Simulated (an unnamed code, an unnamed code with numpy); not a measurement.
# ZrO2: Seebeck coefficient, 600 K against p-type doping, fitted and tested on a withheld row

System: ZrO2, 4 Zr and 8 O in the cell, space group P2_1/c. Cell as run: a = 5.128, b = 5.211, c = 5.296 Å, angles 90.0, 99.6, 90.0°, 12 atoms. From the study “Carriers in ZrO2”.

Method: DFT PBEsol, scalar-relativistic, plane waves, PAW; PAW set soft_1 (unnamed code). Settings shared by all rows: cutoff 600 eV. Semilocal functionals usually give gaps that are too small, and light masses that are too light along with them. Spin–orbit coupling is left out, which can shift and split bands of the heavier elements.

Boltzmann transport in rigid bands with a constant relaxation time, without phonon drag. Mean of the diagonal.

Computed values, one withheld:

| p-type doping (cm⁻³) | Seebeck coefficient, 600 K (μV/K) |
| --- | --- |
| 1.000e17 | 972.4 |
| 1.000e18 | 774.0 |
| 3.000e18 | 679.3 |
| 1.000e19 | 575.7 |
| 3.000e19 | 481.4 |
| 1.000e20 | ? |
| 3.000e20 | 287.1 |
| 1.000e21 | 192.2 |

**Question.** What Seebeck coefficient, 600 K should the row at p-type doping = 1.000e20 cm⁻³ hold? Fit a suitable law to the other rows.

**Law.** For a non-degenerate semiconductor the Seebeck coefficient moves by (k/e) ln 10 = 198 μV/K for each decade of carriers, a straight line in log10 n. Only rows with |S| over 200 μV/K (a picked bound, near the onset of degeneracy) and past any maximum of |S| are used. In symbols, S = c0 + c1 log10 n, with Seebeck coefficient, 600 K in μV/K.

**Fit.** Least squares on 6 rows: the means are 18.7385 for log10 n and 628.317 for the value; the sums about the means are Sxx = 7.27229 and Sxy = -1434.57. So c1 = Sxy/Sxx = -197.265 and c0 = 628.317 − c1 × 18.7385 = 4324.77.

| p-type doping (cm⁻³) | log10 n | computed | fit | computed − fit |
| --- | --- | --- | --- | --- |
| 1.000e17 | 17 | 972.4 | 971.27 | 1.13 |
| 1.000e18 | 18 | 774.0 | 774.00 | 0.00 |
| 3.000e18 | 18.477 | 679.3 | 679.90 | -0.60 |
| 1.000e19 | 19 | 575.7 | 576.74 | -1.04 |
| 3.000e19 | 19.477 | 481.4 | 482.64 | -1.24 |
| 3.000e20 | 20.477 | 287.1 | 285.37 | 1.73 |

The slope is -197 μV/K a decade, 99 % of the non-degenerate 198.

**Prediction.** At p-type doping = 1.000e20 cm⁻³, log10 n = 20, so the law predicts 379.47 μV/K. The computed value is 378.7 μV/K, 0.77 below the prediction (0.2 % of it). The row lies between fitted rows, so this is an interpolation. The miss is smaller than the rms residual of the fit, 1.10.

Wall times in the study that this comes from, which may hold more runs than are used here (unnamed code, PBEsol, ZrO2, 12 atoms, k-mesh 4×4×4, cutoff 600 eV), all on 4 threads of Intel Xeon Platinum 8488C (Sapphire Rapids), shared host:

| run | dense mesh | runs | wall time |
| --- | --- | --- | --- |
| SCF | – | 1 | 6.4 s |
| cell relaxation | – | 2 | 34 to 49 s each |
| SCF, dense-mesh levels and bands, from a saved state | 6×6×6 | 1 | 17 s |
| SCF and states at listed k-points, from a saved state | – | 3 | 5.7 to 28 s each |

Each time is that of one step. Some steps read the files of earlier runs, which need not all be listed here.

[Hosts, paths, dates, database ids (printed as entryN), source tags and the programs' standing remarks are cut or masked in the printed files.]
